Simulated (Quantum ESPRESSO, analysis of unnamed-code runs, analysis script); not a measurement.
# B_Al in AlN (P6_3mc): levels at two cutoffs (Quantum ESPRESSO)

Aim: the levels and formation energies of B_Al in AlN (P6_3mc), first at a low plane-wave cutoff, which gives cheap structures, then at a higher one. The model is a cell of 72 host atoms with 1 Al taken out and 1 B put in.

Main program and level: Quantum ESPRESSO 7.5; two cutoffs on one cell.

### 1. Starting point

The cell holds 72 atoms: 35 Al, 36 N and 1 B. Cell: a = 9.345 Å, b = 9.345 Å, c = 9.978 Å, α = 90.0°, β = 90.0°, γ = 120.0°. It derives from AlN (space group P6_3mc). Nearest the centre at fractional (0.444, 0.556, 0.500): B34 at 0.00 Å, N11 at 1.89 Å, N43 at 1.89 Å, N35 at 1.89 Å, N40 at 1.90 Å, Al9 at 3.08 Å, Al13 at 3.08 Å, Al45 at 3.08 Å.

Coordinates:

```xyz
72
Lattice="9.3450 0.0000 0.0000 -4.6725 8.0930 0.0000 0.0000 0.0000 9.9778" Properties=species:S:1:pos:R:3 pbc="T T T"
Al    1.5575    0.8992    2.4901
Al    0.0000    1.7984    4.9845
N     1.5575    0.8992    4.3946
N     0.0000    1.7984    1.9002
Al    1.5575    0.8992    7.4790
Al    0.0000    1.7984    9.9734
N     1.5575    0.8992    9.3835
N     0.0000    1.7984    6.8891
Al    0.0000    3.5969    2.4901
Al   -1.5575    4.4961    4.9845
N     0.0000    3.5969    4.3946
N    -1.5575    4.4961    1.9002
Al    0.0000    3.5969    7.4790
Al   -1.5575    4.4961    9.9734
N     0.0000    3.5969    9.3835
N    -1.5575    4.4961    6.8891
Al   -1.5575    6.2945    2.4901
Al   -3.1150    7.1938    4.9845
N    -1.5575    6.2945    4.3946
N    -3.1150    7.1938    1.9002
Al   -1.5575    6.2945    7.4790
Al   -3.1150    7.1938    9.9734
N    -1.5575    6.2945    9.3835
N    -3.1150    7.1938    6.8891
Al    4.6725    0.8992    2.4901
Al    3.1150    1.7984    4.9845
N     4.6725    0.8992    4.3946
N     3.1150    1.7984    1.9002
Al    4.6725    0.8992    7.4790
Al    3.1150    1.7984    9.9734
N     4.6725    0.8992    9.3835
N     3.1150    1.7984    6.8891
Al    3.1150    3.5969    2.4901
B     1.5575    4.4961    4.9845
N     3.1150    3.5969    4.3946
N     1.5575    4.4961    1.9002
Al    3.1150    3.5969    7.4790
Al    1.5575    4.4961    9.9734
N     3.1150    3.5969    9.3835
N     1.5575    4.4961    6.8891
Al    1.5575    6.2945    2.4901
Al    0.0000    7.1938    4.9845
N     1.5575    6.2945    4.3946
N     0.0000    7.1938    1.9002
Al    1.5575    6.2945    7.4790
Al    0.0000    7.1938    9.9734
N     1.5575    6.2945    9.3835
N     0.0000    7.1938    6.8891
Al    7.7875    0.8992    2.4901
Al    6.2300    1.7984    4.9845
N     7.7875    0.8992    4.3946
N     6.2300    1.7984    1.9002
Al    7.7875    0.8992    7.4790
Al    6.2300    1.7984    9.9734
N     7.7875    0.8992    9.3835
N     6.2300    1.7984    6.8891
Al    6.2300    3.5969    2.4901
Al    4.6725    4.4961    4.9845
N     6.2300    3.5969    4.3946
N     4.6725    4.4961    1.9002
Al    6.2300    3.5969    7.4790
Al    4.6725    4.4961    9.9734
N     6.2300    3.5969    9.3835
N     4.6725    4.4961    6.8891
Al    4.6725    6.2945    2.4901
Al    3.1150    7.1938    4.9845
N     4.6725    6.2945    4.3946
N     3.1150    7.1938    1.9002
Al    4.6725    6.2945    7.4790
Al    3.1150    7.1938    9.9734
N     4.6725    6.2945    9.3835
N     3.1150    7.1938    6.8891
```

Screening for the image-charge correction: ε∞ = (4.51, 4.51, 4.73) along x, y and z, ε0 = (8.19, 8.19, 9.69) along x, y and z, from a response run on this crystal (DFPT, PBEsol, ph.x of Quantum ESPRESSO) at that run's own cell.

The cell's shortest repeat is 9.3 Å.

### 2. The charge states at 27 Ry

Each charge needs its own total energy at its own relaxed structure. The first state starts from small random displacements of the atoms near the defect, and the others from the structure of a charge already relaxed. A uniform background keeps charged cells neutral.

Method: Quantum ESPRESSO plane-wave DFT, PBEsol, GBRV 1.5 PBEsol potentials. One state in full; the table below says how the others differ.

The input, pw.in:

```
&CONTROL
  calculation = 'relax'
  prefix = 'pwscf'
  outdir = './tmp'
  pseudo_dir = './pseudo'
  tprnfor = .true.
  disk_io = 'low'
  nstep = 70
  forc_conv_thr = 0.0019
  etot_conv_thr = 0.0001
/
&SYSTEM
  ibrav = 0
  nat = 72
  ntyp = 3
  ecutwfc = 27
  ecutrho = 216
  nbnd = 149
  occupations = 'fixed'
  nspin = 2
  starting_magnetization(1) = 0.1667
  starting_magnetization(2) = 0.1
  starting_magnetization(3) = 0.1667
  tot_magnetization = 1
  tot_charge = -1
  nosym = .true.
/
&ELECTRONS
  conv_thr = 7d-08
  electron_maxstep = 100
  mixing_beta = 0.3
/
&IONS
  ion_dynamics = 'bfgs'
/
ATOMIC_SPECIES
Al    26.9815 al_pbesol_v1.uspp.F.UPF
N     14.0070 n_pbesol_v1.2.uspp.F.UPF
B     10.8100 b_pbesol_v1.4.uspp.F.UPF
CELL_PARAMETERS angstrom
   9.3449669904   -0.0000000009    0.0000000000
  -4.6724836455    8.0929788936    0.0000000000
   0.0000000000    0.0000000000    9.9778323648
ATOMIC_POSITIONS crystal
Al     0.2222604114    0.1114574617    0.2498425517
Al     0.1164399459    0.2259908113    0.5001791328
[... 6 atom lines left out ...]
Al     0.2278192826    0.4471087770    0.2544404915
Al     0.1167741780    0.5573820595    0.5001365684
N      0.2478985814    0.4577882397    0.4480172126
[... 1 atom line left out ...]
Al     0.2252969082    0.4457162540    0.7435141909
[... 19 atom lines left out ...]
Al     0.5527817264    0.4473758414    0.2545032519
B      0.4449291005    0.5555994037    0.5040570179
N      0.5431318316    0.4575525450    0.4481455284
[... 1 atom line left out ...]
Al     0.5546961347    0.4458416685    0.7435888200
[... 2 atom lines left out ...]
N      0.4450454599    0.5553600203    0.6687435136
Al     0.5524087970    0.7719696982    0.2544340865
[... 1 atom line left out ...]
N      0.5422178626    0.7521821254    0.4480885449
[... 1 atom line left out ...]
Al     0.5543842655    0.7750254946    0.7435213102
[... 26 atom lines left out ...]
N      0.7784154048    0.8885620435    0.6900929867
K_POINTS crystal
1
0.25 0.25 0.25 1.0
```

The input, pp_potential.in:

```
&INPUTPP
  prefix = 'pwscf'
  outdir = './tmp'
  filplot = 'potential.dat'
  plot_num = 11
/
&PLOT
  nfile = 1
  filepp(1) = 'potential.dat'
  iflag = 3
  output_format = 6
  fileout = 'potential.cube'
/
```

Started as:

```
$ OMP_NUM_THREADS=1 mpirun -n 4 pw.x -in pw.in > pw.out
$ OMP_NUM_THREADS=1 mpirun -n 4 pp.x -in pp_potential.in > pp_potential.out
```

The log of the run:

```text
[shortened: banners, details of potentials and solvers, and blank lines are left out]
     Message from routine setup:
     the system is metallic, specify occupations
     bravais-lattice index     =            0
     lattice parameter (alat)  =      17.6594  a.u.
     unit-cell volume          =    5092.3587 (a.u.)^3
     number of atoms/cell      =           72
     number of atomic types    =            3
     number of electrons       =       289.00 (up: 145.00, down: 144.00)
     number of Kohn-Sham states=          149
     kinetic-energy cutoff     =      27.0000  Ry
     charge density cutoff     =     216.0000  Ry
     scf convergence threshold =      7.0E-08
     mixing beta               =       0.3000
     number of iterations used =            8  plain     mixing
     energy convergence thresh.=      1.0E-04
     force convergence thresh. =      1.9E-03
     Exchange-correlation= SLA  PW   PSX  PSC
                           (   1   4  10   8   0   0   0)
[...]
k = 0.2500 0.4330 0.2341 ( 12071 PWs)   bands (ev):
    -8.0684  -7.7937  -7.6260  -7.5468  -7.3186  -7.1906  -6.9012  -6.7945
[...]
highest occupied, lowest unoccupied level (ev):    11.1690   11.7286
!    total energy              =    -969.06711794 Ry
     estimated scf accuracy    <          4.7E-10 Ry
[...]
total magnetization       =     1.00 Bohr mag/cell
     absolute magnetization    =     1.06 Bohr mag/cell
     convergence has been achieved in   8 iterations
     Forces acting on atoms (cartesian axes, Ry/au):
     atom    1 type  1   force =    -0.00032696   -0.00036474    0.00003246
[...]
Total force =     0.005736     Total SCF correction =     0.000025
[...]
bfgs converged in  14 scf cycles and  13 bfgs steps
[...]
End of BFGS Geometry Optimization
     Final energy             =    -969.0671179393 Ry
[...]
ATOMIC_POSITIONS (crystal)
Al               0.2229698412        0.1117722021        0.2505832881
[...]
JOB DONE.
```

It took 13 min on 4 MPI ranks of Arm Neoverse V1, shared host; peak memory 1.2 GiB.

The runs, on 4 MPI ranks of Arm Neoverse V1, shared host:

```csv
charge,moment held (μB),k-points,occupations,outcome,force calls,largest force component (eV/Å),time
0,no spin,"one point at (¼, ¼, ¼)",fixed,converged,11,0.028,4.6 min
−1,1,"one point at (¼, ¼, ¼)",fixed,converged,14,0.037,13 min
+1,1,"one point at (¼, ¼, ¼)",fixed,converged,4,0.033,3.8 min
```

### 3. The charge states at 40 Ry

Each charge needs its own total energy at its own relaxed structure. These runs start from structures relaxed at a lower cutoff in the same cell. A uniform background keeps charged cells neutral.

Method: Quantum ESPRESSO plane-wave DFT, PBEsol, GBRV 1.5 PBEsol potentials. One state in full; the table below says how the others differ.

The input, pw.in:

```
&CONTROL
  calculation = 'relax'
  prefix = 'pwscf'
  outdir = './tmp'
  pseudo_dir = './pseudo'
  tprnfor = .true.
  disk_io = 'low'
  nstep = 70
  forc_conv_thr = 0.00097
  etot_conv_thr = 0.0001
/
&SYSTEM
  ibrav = 0
  nat = 72
  ntyp = 3
  ecutwfc = 40
  ecutrho = 324
  nbnd = 149
  occupations = 'fixed'
  nspin = 2
  starting_magnetization(1) = 0.1667
  starting_magnetization(2) = 0.1
  starting_magnetization(3) = 0.1667
  tot_magnetization = 1
  tot_charge = -1
  nosym = .true.
/
&ELECTRONS
  conv_thr = 7d-08
  electron_maxstep = 100
  mixing_beta = 0.3
/
&IONS
  ion_dynamics = 'bfgs'
/
ATOMIC_SPECIES
Al    26.9815 al_pbesol_v1.uspp.F.UPF
N     14.0070 n_pbesol_v1.2.uspp.F.UPF
B     10.8100 b_pbesol_v1.4.uspp.F.UPF
CELL_PARAMETERS angstrom
   9.3449669907   -0.0000000009    0.0000000000
  -4.6724836458    8.0929788935    0.0000000000
   0.0000000000    0.0000000000    9.9778323650
ATOMIC_POSITIONS crystal
Al     0.2229698412    0.1117722021    0.2505832881
Al     0.1181153470    0.2269229207    0.4993994418
[... 6 atom lines left out ...]
Al     0.2280902688    0.4478447870    0.2552010608
[... 1 atom line left out ...]
N      0.2473925518    0.4590860733    0.4488668044
[... 1 atom line left out ...]
Al     0.2250034098    0.4461337971    0.7443710874
[... 19 atom lines left out ...]
Al     0.5553750431    0.4443569985    0.2591316545
B      0.4423156110    0.5580123956    0.5032808462
N      0.5341324545    0.4658336284    0.4510892922
[... 1 atom line left out ...]
Al     0.5541078512    0.4461389348    0.7420155884
[... 2 atom lines left out ...]
N      0.4435592935    0.5568738282    0.6712792844
Al     0.5520090661    0.7717270387    0.2550070225
Al     0.4420467155    0.8807174116    0.5010206242
N      0.5407240779    0.7522413717    0.4485321506
[... 1 atom line left out ...]
Al     0.5540898575    0.7752753608    0.7449815540
[... 26 atom lines left out ...]
N      0.7778671940    0.8883914229    0.6901216960
K_POINTS crystal
1
0.25 0.25 0.25 1.0
```

pp_potential.in is that of step 2.

The log of the run:

```text
[shortened: banners, details of potentials and solvers, and blank lines are left out]
[banner, memory and clock lines left out]
     Message from routine setup:
     the system is metallic, specify occupations
     bravais-lattice index     =            0
     lattice parameter (alat)  =      17.6594  a.u.
     unit-cell volume          =    5092.3587 (a.u.)^3
     number of atoms/cell      =           72
     number of atomic types    =            3
     number of electrons       =       289.00 (up: 145.00, down: 144.00)
     number of Kohn-Sham states=          149
     kinetic-energy cutoff     =      40.0000  Ry
     charge density cutoff     =     324.0000  Ry
     scf convergence threshold =      7.0E-08
     mixing beta               =       0.3000
     number of iterations used =            8  plain     mixing
     energy convergence thresh.=      1.0E-04
     force convergence thresh. =      9.7E-04
     Exchange-correlation= SLA  PW   PSX  PSC
[...]
Self-consistent Calculation
[...]
k = 0.2500 0.4330 0.2341 ( 21770 PWs)   bands (ev):
    -8.0610  -7.7787  -7.6124  -7.5279  -7.2985  -7.1800  -6.8817  -6.7749
[...]
k = 0.2500 0.4330 0.2341 ( 21770 PWs)   bands (ev):
    -8.0402  -7.7654  -7.5978  -7.5190  -7.2891  -7.1604  -6.8705  -6.7640
[...]
highest occupied, lowest unoccupied level (ev):    11.1861   11.7401
!    total energy              =    -969.73268689 Ry
[...]
convergence has been achieved in   7 iterations
     Forces acting on atoms (cartesian axes, Ry/au):
     atom    1 type  1   force =     0.00016299    0.00002538   -0.00013909
[...]
Total force =     0.002597     Total SCF correction =     0.000031
[...]
bfgs converged in   3 scf cycles and   2 bfgs steps
[...]
End of BFGS Geometry Optimization
     Final energy             =    -969.7326868891 Ry
[...]
ATOMIC_POSITIONS (crystal)
Al               0.2229252009        0.1117279353        0.2505805360
[key lines of the parts left out:]
total magnetization       =     1.00 Bohr mag/cell
```

Run time: 4.6 min. Hardware: 4 MPI ranks; peak memory 2 GiB.

The runs, on 4 MPI ranks of Arm Neoverse V1, shared host:

```csv
charge,moment held (μB),k-points,occupations,outcome,force calls,largest force component (eV/Å),time
0,no spin,"one point at (¼, ¼, ¼)",fixed,converged,2,0.021,93 s
−1,1,"one point at (¼, ¼, ¼)",fixed,converged,3,0.016,4.6 min
+1,1,"one point at (¼, ¼, ¼)",fixed,converged,4,0.013,5.9 min
```

### 4. Corrections

A charged cell interacts with its periodic copies and the background. The energy of a point charge, screened by the host's static dielectric constant, removes the leading part. The potential at far atoms (Gaussian weight of 0.7 Å), less the host's and less the model's, gives a shift, which enters times the charge. Each cutoff has its own host run, band edges and elemental references.

The cutoff of 27 Ry, by state, in eV:

```csv
charge,moment (μB),"energy over the host, electrons at the valence top",point-charge term,shift at far sites,its spread,correction
0,0,6.372,0.000,-0.034,0.043,0.000
−1,1,11.024,0.261,0.024,0.080,0.237
+1,1,6.655,0.261,-0.128,0.057,0.133
```

The cutoff of 40 Ry, by state, in eV:

```csv
charge,moment (μB),"energy over the host, electrons at the valence top",point-charge term,shift at far sites,its spread,correction
0,0,6.312,0.000,-0.035,0.044,0.000
−1,1,10.976,0.261,0.024,0.082,0.237
+1,1,6.598,0.261,-0.128,0.058,0.133
```

### 5. Side by side

Gap and levels in eV, each from its own valence top; in brackets without the correction:

```csv
cutoff,gap,(+1/0),(0/−1)
27 Ry,4.038,-0.417 (-0.284),4.889 (4.652)
40 Ry,4.075,-0.419 (-0.286),4.901 (4.664)
```

Formation energies in eV, Fermi level at the valence top, the exchanged atoms taken from or given to their elements:

```csv
charge,27 Ry,40 Ry,difference
+1,2.557,2.547,-0.010
0,2.140,2.127,-0.013
−1,7.029,7.028,-0.001
```

### 6. Results

```
difference in the gap                    : 0.037 eV
largest difference in a level            : 0.012 eV
largest difference in a formation energy : 0.013 eV
```

**Reading.** The corrected levels differ by at most 0.012 eV, at (0/−1), the gaps by 0.037 eV and the formation energies by 0.013 eV. The cutoff of 27 Ry gives no stable level inside the gap between charges −1 and +1 (the lowest state changes at (+1/0) -0.42 and (0/−1) 4.89 eV), in a gap of 4.04 eV. The cutoff of 40 Ry gives no stable level inside the gap between charges −1 and +1 (the lowest state changes at (+1/0) -0.42 and (0/−1) 4.90 eV), in a gap of 4.08 eV. From the first structures the second relaxations gained under 0.001 eV. The remarks that follow take the numbers of the cutoff of 40 Ry. Of the steps between neighbouring charges, (+1/0) (-0.42 eV) and (0/−1) (4.90 eV) lie outside the gap. Where such a step puts a carrier into a host band, it costs more at these k-points than at the band edge (no band-filling term is applied), and its value means little; where the carrier stays bound, the too small gap or a large relaxation puts the step outside. At charge +1 the farther half of the atoms holds 45 % of the site moments, so the unpaired carrier is spread over the cell. At this k-point the host supercell misses the unit cell's energy on a dense mesh by 0.016 eV an atom, so the levels may move on a mesh. At charge +1 the lowest empty level stands within 0.1 eV of the host's valence top or under it, so that hole isn't clearly bound. Under N-rich conditions the lowest formation energy of the charges run is negative for Fermi levels from 0.00 to 4.08 eV. The foreign element is taken from its own standard phase; compounds that it forms with the host's elements would lower its chemical potential, for oxides and fluorides by several eV, and raise these energies as much. Where the chemical potentials rest on the N2 molecule, as in the limit rich in that element, it is taken at 0 K, with no correction of the binding and no zero-point energy. Core time for the states listed: 87 min with the cutoff of 27 Ry, the first from displaced ideal sites and the others chained to it, 48 min with the cutoff of 40 Ry from relaxed ones, on shared hosts. Two cutoffs alone don't show that the higher one is converged. Limits: one k-point off the zone centre stands for the whole zone; PBEsol makes the gap too small and tends to spread out bound carriers.

[Logs are printed without paths, hosts, clocks, repeated set-up lines and the standing remarks that a program may print on its own settings, such as how far it seeks lower states.]

[Hosts, paths, dates, database ids (printed as entryN), source tags and the programs' standing remarks are cut or masked in the printed files.]

[Where a table of states has a column of steps, it counts the stored structures, which are thinned; the runs took as many ionic steps or more.]

[For some hosts the program warned that the k-mesh of the response run may be too coarse for force constants and the static dielectric constant; such warnings are not shown here.]
